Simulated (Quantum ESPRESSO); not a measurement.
Entries from a set of simulations; values are calculated unless marked as measured.

### SrO (Fm-3m): phonons by linear response

It takes space group Fm-3m (No. 225, cubic). The conventional cell has a = 5.061 Å, b = 5.061 Å, c = 5.061 Å, α = 90.00°, β = 90.00°, γ = 90.00°. Sr has 6 O at 2.53 Å nearest. O has 6 Sr at 2.53 Å nearest. Farther neighbours and most contacts between anions are not listed.

```yaml
method: DFT LDA, scalar-relativistic, plane waves, PseudoDojo norm-conserving pseudopotentials
program: Quantum ESPRESSO 7.5
settings_of_one_run: cutoff 92 Ry, 8×8×8 k-mesh, fixed occupations, response threshold 1.00e-18, field response on, 4×4×4 q-mesh
notes: The database entry behind the starting cell differs from later determinations by our own check (about 0.5 % short). These are harmonic frequencies at zero temperature: anharmonic shifts and linewidths and thermal expansion are left out.
space_group_after_relaxation: Fm-3m
volume_per_atom: 16.2 Å³
gap_on_the_k_mesh: 3.13 eV
highest_optical_zone_centre_mode_no_lo_to_term: 216.7 cm⁻¹
highest_mode_moved_by_the_lo_to_term: 474.4 cm⁻¹
mean_high_frequency_dielectric_constant: 3.86
largest_born_charge_in_size_third_of_the_trace: 2.48 e
mean_static_dielectric_constant: 18.5
q_mesh: 4×4×4
lowest_mode_on_the_q_mesh_acoustic_ones_at_the_zone_centre_apart: 84.8 cm⁻¹
zero_point_energy_per_atom: 42.3 meV
heat_capacity_at_300_k: 22.3 J/(mol atoms K)
vibrational_entropy_at_300_k: 26.8 J/(mol atoms K)
imaginary_modes_on_the_q_mesh: none
```

SrO (Fm-3m) is dynamically stable on the 4×4×4 mesh; its spectrum reaches 474 cm⁻¹. At the LDA level the optical modes of SrO (Fm-3m) at the zone centre (no LO-TO term) lie at 217 cm⁻¹.

Measured cost of this study's runs, whether or not they are used above (LDA, SrO, 2 atoms), on shared hosts:

| program | run | k-mesh | cutoff | q-mesh | hardware | runs | wall time |
| --- | --- | --- | --- | --- | --- | --- | --- |
| Quantum ESPRESSO's pw.x | SCF | 6×6×6 | 92 Ry | – | 4 MPI ranks of Arm Neoverse V1 | 1 | 4.1 s |
| Quantum ESPRESSO's pw.x | cell relaxation | 8×8×8 | 110 Ry | – | 4 MPI ranks of Arm Neoverse V1 | 1 | 41 s |
| Quantum ESPRESSO's pw.x | SCF | 8×8×8 | 92 Ry | – | 4 MPI ranks of Arm Neoverse V1 | 3 | 8.2 to 8.8 s each |
| Quantum ESPRESSO's ph.x | phonons by linear response | 8×8×8 | 92 Ry | 4×4×4 | 4 MPI ranks of Arm Neoverse V1 | 1 | 50 min |
| Quantum ESPRESSO's q2r.x | real-space force constants | 8×8×8 | 92 Ry | 4×4×4 | 1 thread of Arm Neoverse V1 | 1 | 0.48 s |
| Quantum ESPRESSO's matdyn.x | phonon dispersion | 8×8×8 | 92 Ry | 4×4×4 | 1 thread of Arm Neoverse V1 | 2 | 0.48 to 0.49 s each |
| Quantum ESPRESSO's matdyn.x | phonon density of states | 8×8×8 | 92 Ry | 4×4×4 | 1 thread of Arm Neoverse V1 | 1 | 4.3 s |
| Quantum ESPRESSO's dynmat.x | zone-centre modes, IR and Raman | 8×8×8 | 92 Ry | – | 1 thread of Arm Neoverse V1 | 4 | 0.46 s each |
| Quantum ESPRESSO's ph.x | phonons by linear response | 8×8×8 | 92 Ry | – | 4 MPI ranks of Arm Neoverse V1 | 2 | 2.3 min each |

Each time is that of one step. Some steps read the files of earlier runs, which need not all be listed here.

[Host names and launcher messages were left out of these logs when they were recorded.]

[Logs are printed without paths, hosts, clocks, repeated set-up lines and the standing remarks that a program may print on its own settings, such as how far it seeks lower states.]

[Hosts, paths, dates, database ids (printed as entryN), source tags and the programs' standing remarks are cut or masked in the printed files.]
